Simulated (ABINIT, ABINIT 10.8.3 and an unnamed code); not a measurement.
# SiO2 (P6_222): one GW calculation in two programs

Wanted: a cross-check of GW on SiO2 (P6_222) between programs and kinds of potentials.

Method: LDA and many-body steps on it, plane waves, in ABINIT 10.8.3 and the unnamed code.

The database entry behind the starting cell is an old determination (1926), so it need not match the best structure at ambient conditions.

## (1) Set-up

Symmetry: P6_222, No. 180, hexagonal system. The conventional cell has a = 5.013 Å, b = 5.013 Å, c = 5.470 Å, α = 90.00°, β = 90.00°, γ = 120.00°. Nearest to Si lie 4 O at 1.62 Å. Nearest to O lie 2 Si at 1.62 Å. Farther neighbours and most contacts between anions are not listed.

The cell and positions come from the Crystallography Open Database and are kept as given unless a step says otherwise.

## (2) Empty states on the mesh, 3×3×2 mesh, 237 bands

This step: ABINIT 10.8.3; DFT, LDA, plane waves, norm-conserving pseudopotentials.

The sums over transitions need many empty states on a uniform mesh; this step solves for them.

Contents of run.abi:

```
acell 3*1.0 Angstrom
rprim 
  5.013000000017 -0.000000000004 0.000000000000
  -2.506500000005 4.341385349188 0.000000000000
  0.000000000000 0.000000000000 5.470000000000
ntypat 2
znucl 14 8
natom 9
typat 1 1 1 2 2 2 2 2 2
xred 
  0.500000000000 0.500000000000 0.333333333333
  0.000000000000 0.500000000000 0.666666666667
  0.500000000000 0.000000000000 -0.000000000000
  0.197000000000 0.803000000000 0.833333333333
  0.394000000000 0.197000000000 0.166666666667
  0.197000000000 0.394000000000 0.500000000000
  0.803000000000 0.197000000000 0.833333333333
  0.606000000000 0.803000000000 0.166666666667
  0.803000000000 0.606000000000 0.500000000000
pp_dirpath "pseudos"
pseudos "Si.upf, O.upf"
ecut 36
ngkpt 3 3 2
nshiftk 1
shiftk 0 0 0
kptopt 1
chksymbreak 0
iscf -2
irdden 1
istwfk *1
nband 237
nbdbuf 20
tolwfr 1e-09
nstep 60
prtvol 0
indata_prefix "in"
outdata_prefix "out"
tmpdata_prefix "tmp"
```

The run is started by

```sh
> OMP_NUM_THREADS=1 mpirun -n 4 abinit run.abi > log
```

Numbers of over 12 decimals in the logs are rounded to 6 here.

What it wrote:

```text
.Version 10.8.3 of ABINIT. v10.8.2 released Aug 2026.

 Symmetries : space group P6_2 2 2 (#180); Bravais hP (primitive hexag.)
[... echo of the input left out ...]
== DATASET  1 ==================================================================
-   mpi_nproc: 4, omp_nthreads: 1 (-1 if OMP is not activated)

--- !DatasetInfo
iteration_state: {dtset: 1, }
dimensions: {natom: 9, nkpt: 6, mband: 237, nsppol: 1, nspinor: 1, nspden: 1, mpw: 8320, }
cutoff_energies: {ecut:  36.0, pawecutdg:  -1.0, }
[...]
2.76609    2.76609    2.76950    2.76950    2.78441    2.78441    2.78646    2.78829
   2.84051    2.84051    2.86174    2.86174    2.87390    2.87391    2.90378    2.90506
   2.91144    2.92917    2.93459    2.93923    2.94002
 prteigrs : prtvol=0 or 1, do not print more k-points.

== END DATASET(S) ==============================================================
================================================================================

 -outvars: echo values of variables after computation  --------
            nband         237
             nkpt           6
          spgroup         180
 [... the other variables as echoed above ...]

 Calculation completed.
```

Wall time 2.5 min (4 MPI ranks of Arm Neoverse V2, shared host); peak memory 0.55 GiB.

This step gave:

```yaml
gap: 5.373 eV
k_of_the_valence_top: 0, 0, 0.5
k_of_the_conduction_bottom: 0, 0, 0
least_direct_gap: 5.488 eV
k_points_computed: 6
lowest_point_of_the_top_converged_band_above_the_valence_top: 74.7948 eV
```

On this mesh the gap is 5.373 eV.

The density comes from a self-consistent run that is not shown.

## (3) Screening, 3×3×2 mesh, 102 bands, screening to 114.3 eV

The RPA dielectric matrix is built and inverted for each q.

This step: RPA screening on LDA, plane waves, norm-conserving pseudopotentials.

Changes to run.abi since step 2:

```diff
@@ -27,10 +27,11 @@
 chksymbreak 0
-iscf -2
-irdden 1
 istwfk *1
-nband 237
-nbdbuf 20
-tolwfr 1e-09
-nstep 60
-prtvol 0
+occopt 1
+irdwfk 1
+optdriver 3
+nband 102
+ecuteps 4.2
+inclvkb 2
+awtr 1
+symchi 1
 indata_prefix "in"
```

What it wrote:

```text
.Version 10.8.3 of ABINIT. v10.8.2 released Aug 2026.

 Symmetries : space group P6_2 2 2 (#180); Bravais hP (primitive hexag.)
[... echo of the input left out ...]
== DATASET  1 ==================================================================
-   mpi_nproc: 4, omp_nthreads: 1 (-1 if OMP is not activated)

--- !DatasetInfo
iteration_state: {dtset: 1, }
dimensions: {natom: 9, nkpt: 6, mband: 102, nsppol: 1, nspinor: 1, nspden: 1, mpw: 8320, }
cutoff_energies: {ecut:  36.0, pawecutdg:  -1.0, }
electrons: {nelect:   4.80000000E+01, charge:   0.00000000E+00, occopt:   1.00000000E+00, tsmear:   1.00000000E-02, }

 SCREENING: Calculation of the susceptibility and dielectric matrices

 Based on a program developped by R.W. Godby, V. Olevano, G. Onida, and L. Reining.
 Incorporated in ABINIT by V. Olevano, G.-M. Rignanese, and M. Torrent.
.Using double precision arithmetic ; gwpc =  8

[... cell and pseudopotentials left out ...]
--------------------------------------------------------------------------------

 ==== K-mesh for the wavefunctions ====
 Number of points in the irreducible wedge :     6
[... list of points left out ...]
 Together with 12 symmetry operations and time-reversal symmetry
 yields    18 points in the full Brillouin Zone.

 ==== Q-mesh for the screening function ====
 Number of points in the irreducible wedge :     6
[... list of points left out ...]
 Together with 12 symmetry operations and time-reversal symmetry
 yields    18 points in the full Brillouin Zone.

 setmesh: FFT mesh size selected  =    36x   36x   45
          total number of points  =        58320

 vcoul_init : cutoff-mode = AUXILIARY_FUNCTION
 q-points for optical limit:   1
     1)      0.000010    0.000020    0.000030

- screening: taking advantage of time-reversal symmetry
- Maximum band index for partially occupied states nbvw = 24
- Remaining bands to be divided among processors   nbcw = 78
- Number of bands treated by each node ~19

 Number of electrons calculated from density =   48.0000; Expected =   48.0000
 average of density, n =  0.059749
 r_s =    1.5868
 omega_plasma =   23.5788 [eV]

 calculating chi0 at frequencies [eV] :
  1    0.000000E+00    0.000000E+00
  2    0.000000E+00    2.357877E+01

--------------------------------------------------------------------------------
  q-point number  1        q = ( 0.000000, 0.000000, 0.000000) [r.l.u.]
--------------------------------------------------------------------------------
[... chi0 elements left out ...]
 For q-point:  0.000010 0.000020 0.000030
  dielectric constant =   2.3553
  dielectric constant without local fields =   2.5468

  Average fulfillment of the sum rule on Im[epsilon] for q-point    1 :     45.07  [%]
[... wings left out ...]
  q-point number  2        q = ( 0.333333, 0.000000, 0.000000) [r.l.u.]
--------------------------------------------------------------------------------
[... chi0 elements left out ...]
  Average fulfillment of the sum rule on Im[epsilon] for q-point    2 :     53.77  [%]

 [... 4 further q-points ...]
```

Wall time 48 s (4 MPI ranks); peak memory 1.7 GiB; 3.2 min of CPU time.

Numbers from this step:

* ε∞ with local fields, on this mesh, along the program's q direction: 2.355
* the same without local fields: 2.547
* plasma frequency: 23.58 eV
* plane waves in the screening matrix: 339

Local fields lower ε∞ by 8 %. On a Γ-centred mesh this coarse the value itself is usually too large, while a short band sum pulls it down.

## (4) ABINIT, norm-conserving, Godby-Needs plasmon pole

The self-energy is evaluated for the states that the input lists, and the levels follow from it, in one-shot runs by the linearised quasiparticle equation.

This step: G0W0 on LDA, plane waves, norm-conserving pseudopotentials.

Changes to run.abi since step 3:

```diff
@@ -30,8 +30,17 @@
 irdwfk 1
-optdriver 3
+optdriver 4
 nband 102
+gwcalctyp 0
+ecutsigx 36
+symsigma 1
+nkptgw 2
+kptgw 
+  0.0000000000 0.0000000000 0.5000000000
+  0.0000000000 0.0000000000 0.0000000000
+bdgw 
+  23 26
+  22 27
 ecuteps 4.2
-inclvkb 2
-awtr 1
-symchi 1
+irdscr 1
+ppmodel 1
 indata_prefix "in"
```

What it wrote:

```text
.Version 10.8.3 of ABINIT. v10.8.2 released Aug 2026.

 Symmetries : space group P6_2 2 2 (#180); Bravais hP (primitive hexag.)
[... echo of the input left out ...]
== DATASET  1 ==================================================================
-   mpi_nproc: 4, omp_nthreads: 1 (-1 if OMP is not activated)

--- !DatasetInfo
iteration_state: {dtset: 1, }
dimensions: {natom: 9, nkpt: 6, mband: 102, nsppol: 1, nspinor: 1, nspden: 1, mpw: 8320, }
cutoff_energies: {ecut:  36.0, pawecutdg:  -1.0, }
electrons: {nelect:   4.80000000E+01, charge:   0.00000000E+00, occopt:   1.00000000E+00, tsmear:   1.00000000E-02, }

 SIGMA: Calculation of the GW corrections

 Based on a program developped by R.W. Godby, V. Olevano, G. Onida, and L. Reining.
 Incorporated in ABINIT by V. Olevano, G.-M. Rignanese, and M. Torrent.
.Using double precision arithmetic ; gwpc =  8

[... cell and pseudopotentials left out ...]
--------------------------------------------------------------------------------

 ==== K-mesh for the wavefunctions ====
 Number of points in the irreducible wedge :     6
[... list of points left out ...]
 Together with 12 symmetry operations and time-reversal symmetry
 yields    18 points in the full Brillouin Zone.

 ==== Q-mesh for screening function ====
 Number of points in the irreducible wedge :     6
[... list of points left out ...]
 Together with 12 symmetry operations and time-reversal symmetry
 yields    18 points in the full Brillouin Zone.

 vcoul_init : cutoff-mode = AUXILIARY_FUNCTION
 q-points for optical limit:   1
     1)      0.000010    0.000020    0.000030
 setmesh: FFT mesh size selected  =    45x   45x   60
          total number of points  =       121500

 Number of electrons calculated from density =   48.0000; Expected =   48.0000
 average of density, n =  0.059749
 r_s =    1.5868
 omega_plasma =   23.5788 [eV]

 === KS Band Gaps ===
  >>>> For spin  1
   Minimum direct gap =   5.4877 [eV], located at k-point      :   0.0000  0.0000  0.0000
   Fundamental gap    =   5.3731 [eV], Top of valence bands at :   0.0000  0.0000  0.5000
                                       Bottom of conduction at :   0.0000  0.0000  0.0000
 SIGMA fundamental parameters:
 PLASMON POLE MODEL  1
 number of plane-waves for SigmaX                 8277
 number of plane-waves for SigmaC and W            339
 number of plane-waves for wavefunctions          8277
 number of bands                                   102
 number of independent spin polarizations            1
 number of spinorial components                      1
 number of k-points in IBZ                           6
 number of q-points in IBZ                           6
 number of symmetry operations                      12
 number of k-points in BZ                           18
 number of q-points in BZ                           18
 number of frequencies for dSigma/dE                 9
 frequency step for dSigma/dE [eV]                0.25
 number of omega for Sigma on real axis              0
 max omega for Sigma on real axis  [eV]           0.00
 zcut for avoiding poles [eV]                     0.10

 EPSILON^-1 parameters (SCR file):
 dimension of the eps^-1 matrix on file            339
 dimension of the eps^-1 matrix used               339
 number of plane-waves for wavefunctions          8277
 number of bands                                   102
 number of q-points in IBZ                           6
 number of frequencies                               2
 number of real frequencies                          1
 number of imag frequencies                          1

 matrix elements of self-energy operator (all in [eV])

 Perturbative Calculation

--- !SelfEnergy_ee
iteration_state: {dtset: 1, }
kpoint     : [   0.000,    0.000,    0.500, ]
spin       : 1
KS_gap     :    7.208
QP_gap     :   10.345
Delta_QP_KS:    3.137
data: !SigmaeeData |
     Band     E0 <VxcDFT>   SigX SigC(E0)      Z dSigC/dE  Sig(E)    E-E0       E
       23  -0.181 -19.875 -25.701   4.373   0.813  -0.230 -21.057  -1.181  -1.363
       24  -0.181 -19.875 -25.701   4.373   0.813  -0.230 -21.057  -1.181  -1.363
       25   7.027 -12.012  -7.075  -2.669   0.862  -0.159 -10.056   1.955   8.983
       26   7.027 -12.012  -7.075  -2.669   0.862  -0.159 -10.056   1.955   8.983

--- !SelfEnergy_ee
iteration_state: {dtset: 1, }
kpoint     : [   0.000,    0.000,    0.000, ]
spin       : 1
KS_gap     :    5.488
QP_gap     :    8.336
Delta_QP_KS:    2.848
data: !SigmaeeData |
     Band     E0 <VxcDFT>   SigX SigC(E0)      Z dSigC/dE  Sig(E)    E-E0       E
       22  -0.677 -19.048 -24.867   4.261   0.814  -0.228 -20.317  -1.269  -1.946
       23  -0.677 -19.048 -24.867   4.261   0.814  -0.228 -20.317  -1.269  -1.946
       24  -0.296 -19.821 -25.621   4.348   0.813  -0.230 -21.002  -1.181  -1.477
       25   5.192 -10.597  -5.927  -2.757   0.872  -0.147  -8.930   1.667   6.859
       26   8.457 -11.660  -6.244  -2.900   0.861  -0.162  -9.495   2.165  10.622
       27   8.457 -11.660  -6.244  -2.900   0.861  -0.162  -9.495   2.165  10.622

== END DATASET(S) ==============================================================
================================================================================

 -outvars: echo values of variables after computation  --------
           etotal      0.0000000000E+00
            nband         102
             nkpt           6
          spgroup         180
 [... the other variables as echoed above ...]

 Calculation completed.
```

It took 10 s on 4 MPI ranks; peak memory 1.2 GiB.

This step gave:

```yaml
g0w0_gap_on_the_points_computed: 8.222 eV
starting_gap_on_the_mesh: 5.373 eV
k_of_the_valence_top: 0, 0, 0.5
k_of_the_conduction_bottom: 0, 0, 0
z_at_the_valence_top: 0.813
z_at_the_conduction_bottom: 0.872
least_direct_g0w0_gap_on_the_computed_points: 8.336 eV
```

The gap on the mesh goes from 5.37 eV to 8.22 eV, a correction of +2.85 eV.

## (5) Screening, 3×3×2 mesh, 102 bands, screening to 114.3 eV

This step: RPA screening on LDA, plane waves, norm-conserving pseudopotentials.

Changes to run.abi since step 4:

```diff
@@ -30,17 +30,14 @@
 irdwfk 1
-optdriver 4
+optdriver 3
 nband 102
-gwcalctyp 0
-ecutsigx 36
-symsigma 1
-nkptgw 2
-kptgw 
-  0.0000000000 0.0000000000 0.5000000000
-  0.0000000000 0.0000000000 0.0000000000
-bdgw 
-  23 26
-  22 27
 ecuteps 4.2
-irdscr 1
-ppmodel 1
+inclvkb 2
+awtr 1
+symchi 1
+gwcalctyp 2
+nfreqre 16
+freqremax 40 eV
+nfreqim 8
+spmeth 1
+nomegasf 120
 indata_prefix "in"
```

What it wrote:

```text
.Version 10.8.3 of ABINIT. v10.8.2 released Aug 2026.

 Symmetries : space group P6_2 2 2 (#180); Bravais hP (primitive hexag.)
[... echo of the input left out ...]
== DATASET  1 ==================================================================
-   mpi_nproc: 4, omp_nthreads: 1 (-1 if OMP is not activated)

--- !DatasetInfo
iteration_state: {dtset: 1, }
dimensions: {natom: 9, nkpt: 6, mband: 102, nsppol: 1, nspinor: 1, nspden: 1, mpw: 8320, }
cutoff_energies: {ecut:  36.0, pawecutdg:  -1.0, }
electrons: {nelect:   4.80000000E+01, charge:   0.00000000E+00, occopt:   1.00000000E+00, tsmear:   1.00000000E-02, }

 SCREENING: Calculation of the susceptibility and dielectric matrices

 Based on a program developped by R.W. Godby, V. Olevano, G. Onida, and L. Reining.
 Incorporated in ABINIT by V. Olevano, G.-M. Rignanese, and M. Torrent.
.Using double precision arithmetic ; gwpc =  8

[... cell and pseudopotentials left out ...]
--------------------------------------------------------------------------------

 ==== K-mesh for the wavefunctions ====
 Number of points in the irreducible wedge :     6
[... list of points left out ...]
 Together with 12 symmetry operations and time-reversal symmetry
 yields    18 points in the full Brillouin Zone.

 ==== Q-mesh for the screening function ====
 Number of points in the irreducible wedge :     6
[... list of points left out ...]
 Together with 12 symmetry operations and time-reversal symmetry
 yields    18 points in the full Brillouin Zone.

 setmesh: FFT mesh size selected  =    36x   36x   45
          total number of points  =        58320

 vcoul_init : cutoff-mode = AUXILIARY_FUNCTION
 q-points for optical limit:   1
     1)      0.000010    0.000020    0.000030

- screening: taking advantage of time-reversal symmetry
- Maximum band index for partially occupied states nbvw = 24
- Remaining bands to be divided among processors   nbcw = 78
- Number of bands treated by each node ~19

 Number of electrons calculated from density =   48.0000; Expected =   48.0000
 average of density, n =  0.059749
 r_s =    1.5868
 omega_plasma =   23.5788 [eV]

 calculating chi0 at frequencies [eV] :
  1    0.000000E+00    0.000000E+00
  2    2.666667E+00    0.000000E+00
  3    5.333333E+00    0.000000E+00
[...]
23    0.000000E+00    6.005104E+01
 24    0.000000E+00    8.455251E+01

--------------------------------------------------------------------------------
  q-point number  1        q = ( 0.000000, 0.000000, 0.000000) [r.l.u.]
--------------------------------------------------------------------------------
[... chi0 elements left out ...]
  [... further frequencies ...]

 No. of calculated frequencies >  15, stop printing
 For q-point:  0.000010 0.000020 0.000030
  dielectric constant =   2.3559
  dielectric constant without local fields =   2.5476

  Average fulfillment of the sum rule on Im[epsilon] for q-point    1 :     45.07  [%]
[... wings left out ...]
  q-point number  2        q = ( 0.333333, 0.000000, 0.000000) [r.l.u.]
--------------------------------------------------------------------------------
[... chi0 elements left out ...]
  [... further frequencies ...]

 No. of calculated frequencies >  15, stop printing
  Average fulfillment of the sum rule on Im[epsilon] for q-point    2 :     53.77  [%]

 [... 4 further q-points ...]
```

The job ended after 63 s (4 MPI ranks; peak memory 2.2 GiB; 4.2 min of CPU time).

This step gave:

| Quantity | Value |
| --- | --- |
| ε∞ with local fields, on this mesh, along the program's q direction | 2.356 |
| the same without local fields | 2.548 |
| plasma frequency | 23.58 eV |
| plane waves in the screening matrix | 339 |

[end of part 1 of 2]

[Paths, hosts, dates, memory and timing lines, banners, echoed tables and standing remarks are left out of the program output.]

[Logs are printed without paths, hosts, clocks, repeated set-up lines and the standing remarks that a program may print on its own settings, such as how far it seeks lower states.]

[Runs of the session that timed out or met a known fault of the program may be left out.]

[Hosts, paths, dates, database ids (printed as entryN), source tags and the programs' standing remarks are cut or masked in the printed files.]

[G0W0 gaps are taken among the corrected bands and points alone; a level outside them can change the order at an edge.]

[Where the unnamed code stands beside ABINIT at settings called matched, ABINIT's density can come from a denser mesh and the files from another edition; pairs whose starting gaps differed by over 0.03 eV were left out, so agreement reads better than it is.]
